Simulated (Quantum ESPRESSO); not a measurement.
# Monolayer TlF: surface electronic structure, part 11 of 11

Aim: the bands that angle-resolved photoemission would see on monolayer TlF, and the vacuum level.

Quantum ESPRESSO 7.5; DFT, PBE, plane waves, ultrasoft GBRV pseudopotentials, scalar-relativistic (the session's first sound run).

So far, gap on the k-mesh (eV): step 2 (the crystal that the slab is cut from) 1.94; step 3 (relaxing the atoms) 2.71; step 8 (with spin–orbit coupling: self-consistent run) 2.65; step 11 (before relaxation: self-consistent run) 2.71.

## 15. Constant-energy maps

The bands are solved at chosen points on the fixed potential, and their plane-wave coefficients give each state's share by layer.

The input, bands.in:

```
&control
  calculation = 'bands'
  prefix = 'pes'
  outdir = './tmp'
  pseudo_dir = './pp'
  verbosity = 'high'
/
&system
  ibrav = 0
  nat = 2
  ntyp = 2
  ecutwfc = 40.0
  ecutrho = 200.0
  occupations = 'smearing'
  nbnd = 18
  smearing = 'fd'
  degauss = 0.00147
/
&electrons
  conv_thr = 2e-09
  mixing_beta = 0.3
  electron_maxstep = 120
  mixing_mode = 'local-TF'
  diago_full_acc = .true.
/
ATOMIC_SPECIES
Tl 204.3800 tl_pbe_v1.2.uspp.F.UPF
F 18.9984 f_pbe_v1.4.uspp.F.UPF
CELL_PARAMETERS angstrom
 3.775825430 -0.000000000 0.000000000
 -0.222641550 3.769255500 0.000000000
 0.000000000 0.000000000 14.999998930
ATOMIC_POSITIONS crystal
Tl 0.500000000 0.500000000 0.500000050
F 0.000000000 0.000000000 0.500000050
K_POINTS crystal
313
 0.37862670 0.41634720 0.00000000 1
 0.43040780 0.41329390 0.00000000 1
 0.48218890 0.41024060 0.00000000 1
 -0.46603000 0.40718740 0.00000000 1
 -0.41424890 0.40413410 0.00000000 1
 -0.36246770 0.40108080 0.00000000 1
 ! [... 305 more points ...]
 -0.05178110 0.00305330 0.00000000 1
 0.00000000 0.00000000 0.00000000 1
```

Started as:

```bash
OMP_NUM_THREADS=1 mpirun -n 8 pw.x -nk 8 -in bands.in > bands.out
```

The log of the run:

```text
[banner, memory and clock lines left out]
Program PWSCF v.7.5 starts

          URL

     Atomic positions and unit cell read from directory:
     ./tmp/pes.save/

     Message from routine setup:
     using ibrav=0 with symmetry is DISCOURAGED, use correct ibrav instead

     G-vector sticks info

     bravais-lattice index     =            0
     lattice parameter (alat)  =       7.1353  a.u.
     unit-cell volume          =    1440.6395 (a.u.)^3
     number of atoms/cell      =            2
     number of atomic types    =            2
     number of electrons       =        20.00
     number of Kohn-Sham states=           18
     kinetic-energy cutoff     =      40.0000  Ry
     charge density cutoff     =     200.0000  Ry
     Exchange-correlation=  SLA  PW   PBX  PBC
                           (   1   4   3   4   0   0   0)

     celldm(1)=   7.135276  celldm(2)=   0.000000  celldm(3)=   0.000000
     celldm(4)=   0.000000  celldm(5)=   0.000000  celldm(6)=   0.000000

     crystal axes: (cart. coord. in units of alat)
               a(1) = (   1.000000  -0.000000   0.000000 )
               a(2) = (  -0.058965   0.998260   0.000000 )
               a(3) = (   0.000000   0.000000   3.972641 )

     reciprocal axes: (cart. coord. in units 2 pi/alat)
               b(1) = (  1.000000  0.059068 -0.000000 )
               b(2) = (  0.000000  1.001743 -0.000000 )
               b(3) = ( -0.000000 -0.000000  0.251722 )

     PseudoPot. # 1 for Tl read from file:
     ./pp/tl_pbe_v1.2.uspp.F.UPF
     Pseudo is Ultrasoft + core correction, Zval = 13.0
     Generated by new atomic code, or converted to UPF format
     Using radial grid of  899 points,  6 beta functions with:
                l(1) =   0
                l(2) =   0
                l(3) =   1
                l(4) =   1
                l(5) =   2
                l(6) =   2
     Q(r) pseudized with  6 coefficients,  rinner =    1.100   1.100   1.100
                                                       1.100   1.100

     PseudoPot. # 2 for F  read from file:
     ./pp/f_pbe_v1.4.uspp.F.UPF
     Pseudo is Ultrasoft, Zval =  7.0
     Generated by new atomic code, or converted to UPF format
     Using radial grid of  799 points,  4 beta functions with:
                l(1) =   0
                l(2) =   0
                l(3) =   1
                l(4) =   1
     Q(r) pseudized with  8 coefficients,  rinner =    0.950   0.950   0.950

     atomic species   valence    mass     pseudopotential
     Tl               13.00   204.38000     Tl( 1.00)
     F                 7.00    18.99840     F ( 1.00)

      4 Sym. Ops., with inversion, found

                                    s                        frac. trans.

      isym =  1     identity

 cryst.   s( 1) = (     1          0          0      )
                  (     0          1          0      )
                  (     0          0          1      )

 cart.    s( 1) = (  1.0000000  0.0000000  0.0000000 )
                  (  0.0000000  1.0000000  0.0000000 )
                  (  0.0000000  0.0000000  1.0000000 )

      isym =  2     180 deg rotation - cart. axis [0,0,1]

 cryst.   s( 2) = (    -1          0          0      )
                  (     0         -1          0      )
                  (     0          0          1      )

 cart.    s( 2) = ( -1.0000000 -0.0000000  0.0000000 )
                  (  0.0000000 -1.0000000  0.0000000 )
                  (  0.0000000  0.0000000  1.0000000 )

      isym =  3     inversion

 cryst.   s( 3) = (    -1          0          0      )
                  (     0         -1          0      )
                  (     0          0         -1      )

 cart.    s( 3) = ( -1.0000000 -0.0000000  0.0000000 )
                  (  0.0000000 -1.0000000  0.0000000 )
                  (  0.0000000  0.0000000 -1.0000000 )

      isym =  4     inv. 180 deg rotation - cart. axis [0,0,1]

 cryst.   s( 4) = (     1          0          0      )
                  (     0          1          0      )
                  (     0          0         -1      )

 cart.    s( 4) = (  1.0000000  0.0000000  0.0000000 )
                  (  0.0000000  1.0000000  0.0000000 )
                  (  0.0000000  0.0000000 -1.0000000 )

   Cartesian axes

     site n.     atom                  positions (alat units)
         1        Tl     tau(   1) = (   0.4705175   0.4991300   1.9863207  )
         2        F      tau(   2) = (   0.0000000   0.0000000   1.9863207  )

   Crystallographic axes

     site n.     atom                  positions (cryst. coord.)
         1        Tl     tau(   1) = (  0.5000000  0.5000000  0.5000001  )
         2        F      tau(   2) = (  0.0000000  0.0000000  0.5000001  )

     number of k points=   313  Fermi-Dirac smearing, width (Ry)=  0.0015
                       cart. coord. in units 2pi/alat
        k(    1) = (   0.3786267   0.4394375   0.0000000), wk =   0.0063898
        k(    2) = (   0.4304078   0.4394375   0.0000000), wk =   0.0063898
        k(    3) = (   0.4821889   0.4394375   0.0000000), wk =   0.0063898
        k(    4) = (  -0.4660300   0.3803698   0.0000000), wk =   0.0063898
        k(    5) = (  -0.4142489   0.3803698   0.0000000), wk =   0.0063898
        k(    6) = (  -0.3624677   0.3803697   0.0000000), wk =   0.0063898
        k(    7) = (  -0.3106866   0.3803697   0.0000000), wk =   0.0063898
        k(    8) = (  -0.2589055   0.3803698   0.0000000), wk =   0.0063898
        k(    9) = (  -0.2071244   0.3803698   0.0000000), wk =   0.0063898
        k(   10) = (  -0.1553433   0.3803697   0.0000000), wk =   0.0063898
        k(   11) = (  -0.1035622   0.3803697   0.0000000), wk =   0.0063898
        k(   12) = (  -0.0517811   0.3803698   0.0000000), wk =   0.0063898
        k(   13) = (   0.0000000   0.3803697   0.0000000), wk =   0.0063898
        k(   14) = (   0.0517811   0.3803697   0.0000000), wk =   0.0063898
        k(   15) = (   0.1035622   0.3803698   0.0000000), wk =   0.0063898
        k(   16) = (   0.1553433   0.3803698   0.0000000), wk =   0.0063898
[...]
cryst. coord.
[...]
k(  306) = (  -0.3624677   0.0213729   0.0000000), wk =   0.0063898
        k(  307) = (  -0.3106866   0.0183196   0.0000000), wk =   0.0063898
        k(  308) = (  -0.2589055   0.0152664   0.0000000), wk =   0.0063898
        k(  309) = (  -0.2071244   0.0122131   0.0000000), wk =   0.0063898
        k(  310) = (  -0.1553433   0.0091598   0.0000000), wk =   0.0063898
        k(  311) = (  -0.1035622   0.0061065   0.0000000), wk =   0.0063898
        k(  312) = (  -0.0517811   0.0030533   0.0000000), wk =   0.0063898
        k(  313) = (   0.0000000   0.0000000   0.0000000), wk =   0.0063898

     Dense  grid:    68735 G-vectors     FFT dimensions: (  36,  36, 128)

     Smooth grid:    49269 G-vectors     FFT dimensions: (  30,  30, 120)

     Dynamical RAM for                 wfc:       1.69 MB

     Dynamical RAM for     wfc (w. buffer):       1.69 MB

     Dynamical RAM for           str. fact:       2.10 MB

     Dynamical RAM for           local pot:       0.00 MB

     Dynamical RAM for          nlocal pot:       2.44 MB

     Dynamical RAM for                qrad:       2.27 MB

     Dynamical RAM for          rho,v,vnew:       6.94 MB

     Dynamical RAM for           G-vectors:       4.31 MB

     Dynamical RAM for          h,s,v(r/c):       0.06 MB

     Dynamical RAM for          <psi|beta>:       0.01 MB

     Dynamical RAM for                 psi:       3.38 MB

     Dynamical RAM for                hpsi:       3.38 MB

     Dynamical RAM for                spsi:       3.38 MB

     Dynamical RAM for      wfcinit/wfcrot:       3.39 MB

     Dynamical RAM for           addusdens:      25.43 MB

     Check: negative core charge=   -0.000005

     The potential is recalculated from file :
     ./tmp/pes.save/charge-density

     negative rho (up, down):  5.295E-02 0.000E+00
     Starting wfcs are   13 randomized atomic wfcs +    5 random wfcs

     Band Structure Calculation
     Davidson diagonalization with overlap

     Computing kpt #:     1  of    40 on this pool

     Computing kpt #:     2  of    40 on this pool
     c_bands:  1 eigenvalues not converged

     Computing kpt #:     3  of    40 on this pool

     Computing kpt #:     4  of    40 on this pool

     Computing kpt #:     5  of    40 on this pool

     Computing kpt #:     6  of    40 on this pool

     Computing kpt #:     7  of    40 on this pool

     Computing kpt #:     8  of    40 on this pool

     Computing kpt #:     9  of    40 on this pool

     Computing kpt #:    10  of    40 on this pool

     Computing kpt #:    11  of    40 on this pool

     Computing kpt #:    12  of    40 on this pool

     Computing kpt #:    13  of    40 on this pool

     Computing kpt #:    14  of    40 on this pool

     Computing kpt #:    15  of    40 on this pool

     Computing kpt #:    16  of    40 on this pool

[...]
c_bands:  1 eigenvalues not converged

[...]
c_bands:  1 eigenvalues not converged

[...]
Computing kpt #:    33  of    40 on this pool

     Computing kpt #:    34  of    40 on this pool

     Computing kpt #:    35  of    40 on this pool

     Computing kpt #:    36  of    40 on this pool

     Computing kpt #:    37  of    40 on this pool

     Computing kpt #:    38  of    40 on this pool

     Computing kpt #:    39  of    40 on this pool

     Computing kpt #:    40  of    40 on this pool

     ethr =  1.00E-11,  avg # of iterations = 62.5

     End of band structure calculation

          k = 0.3786 0.4394 0.0000 (  6161 PWs)   bands (ev):

   -23.4339 -12.3954 -12.3640 -12.3529 -12.1269 -12.0859  -6.7020  -5.7664
[... further rows ...]
```

The job ended after 2.3 min (8 MPI ranks of Arm Neoverse N1, shared host; 19 min of CPU time).

A(k, E = -0.30 eV), top over kx and ky. Zero: valence-band maximum; centre [0, 0, 0]; axes [1, 0, 0], [0, 1, 0].

Ten even steps from '_' (0.002 eV⁻¹) to '@' (0.604 eV⁻¹):
```
________________::++++--::..______________________
________________::@@--::::++@@..__________________
________________..@@..______::##__________________
__________________++==..____..@@..________________
__________________..==@@##++**@@::________________
__________________________..::::::________________
________________________________....______________
____________________________________....__________
____________________________________..--++==::____
--==::..______________________________--##--**==__
##**++@@..____________________________::==....@@__
**::..::++____________________________..++____--..
--::__..@@______________________________@@..__::--
..--____++..____________________________++::..::**
__@@....==::____________________________..@@++**##
__==**--##--______________________________..::==--
____::==++--..____________________________________
__________....____________________________________
______________....________________________________
________________::::::..__________________________
________________::@@**++##@@==..__________________
________________..@@..____..==++__________________
__________________##::______..@@..________________
__________________..@@++::::--@@::________________
______________________..::--++++::________________
```
Columns: kx (Å⁻¹) from -1.03 to 1.03; rows upwards: ky (Å⁻¹) from -1.03 to 1.03.

A(k, E = -0.80 eV), top over kx and ky. Zero: valence-band maximum; centre [0, 0, 0]; axes [1, 0, 0], [0, 1, 0].

Ten even steps from '_' (0.003 eV⁻¹) to '@' (0.640 eV⁻¹):
```
__________..@@..______________..%%..______________
____________..--________________--::______________
______________@@________________..==______________
______________--..________________@@______________
______________..==________________::--____________
______________..@@--::....__________==--__________
..____________..----::..::##==..____..--@@::..__..
%%--..____........__________..##::______..::++@@##
__..==@@%%==::__________________==::__________..--
________..##::____________________**..__________..
__________--::______________________++____________
__________::..______________________++____________
__________..::______________________::..__________
____________++______________________..::__________
____________++______________________::--__________
..__________..**____________________::##..________
--..__________::==__________________::==%%@@==..__
##@@++::..______::##..__________........____..--%%
..__..::@@--..____..==##::..::----..____________..
__________--==__________....::--@@..______________
____________--::________________==..______________
______________@@________________..--______________
______________==..________________@@______________
______________::--________________--..____________
______________..%%..______________..@@..__________
```
Columns: kx (Å⁻¹) from -1.03 to 1.03; rows upwards: ky (Å⁻¹) from -1.03 to 1.03.

Levels are drawn here with a half width of 0.08 eV, so heights of A(k,E) don't compare between steps with other widths.

In the map at -0.30 eV the intensity peaks 0.90 Å⁻¹ from the map's centre (the map runs past the first zone), and 13 % of the points pass 30 % of that peak; the grid step of 0.09 Å⁻¹ is coarse against sharp contours.

## 16. What came out

* ionisation potential: 4.87 eV
* electron affinity (Kohn–Sham): 2.16 eV

The valence top of monolayer TlF lies 4.87 eV below the vacuum and the lowest empty level 2.16 eV without spin–orbit coupling (4.90 and 2.26 eV with it). The gap on the path is indirect, from S to Γ; with spin–orbit coupling it is indirect, from S to Γ, 2.65 eV. The scalar-relativistic gap is 0.77 eV wider than in the crystal as given, the usual direction, since the bands that disperse along the stacking narrow in few sheets; relaxation of the sheet may add to it. At 1486.7 eV the valence spectrum has its highest listed peak within 13 eV at 9.6 eV (Tl 5d). The shell named is the one with most of the intensity, cross sections included, not always the one with most states there. The in-plane lattice is the parent's, not this functional's own, and band edges are sensitive to such strain. Semilocal functionals put filled localised shells such as Tl 5d too near the top of the filled states. Runs of this task that aren't shown: a run on the same cell and settings as one shown (Quantum ESPRESSO). The affinity uses the Kohn–Sham gap, which is too small, so the true affinity is lower and the true ionisation potential usually higher.

[Logs are printed without paths, hosts, clocks, repeated set-up lines and the standing remarks that a program may print on its own settings, such as how far it seeks lower states.]

[Hosts, paths, dates, database ids (printed as entryN), source tags and the programs' standing remarks are cut or masked in the printed files.]

[Maps of the electrostatic potential energy from the unnamed code leave out the sawtooth potential of an applied field or a dipole correction, so their vacuum need not be flat; work functions include it.]
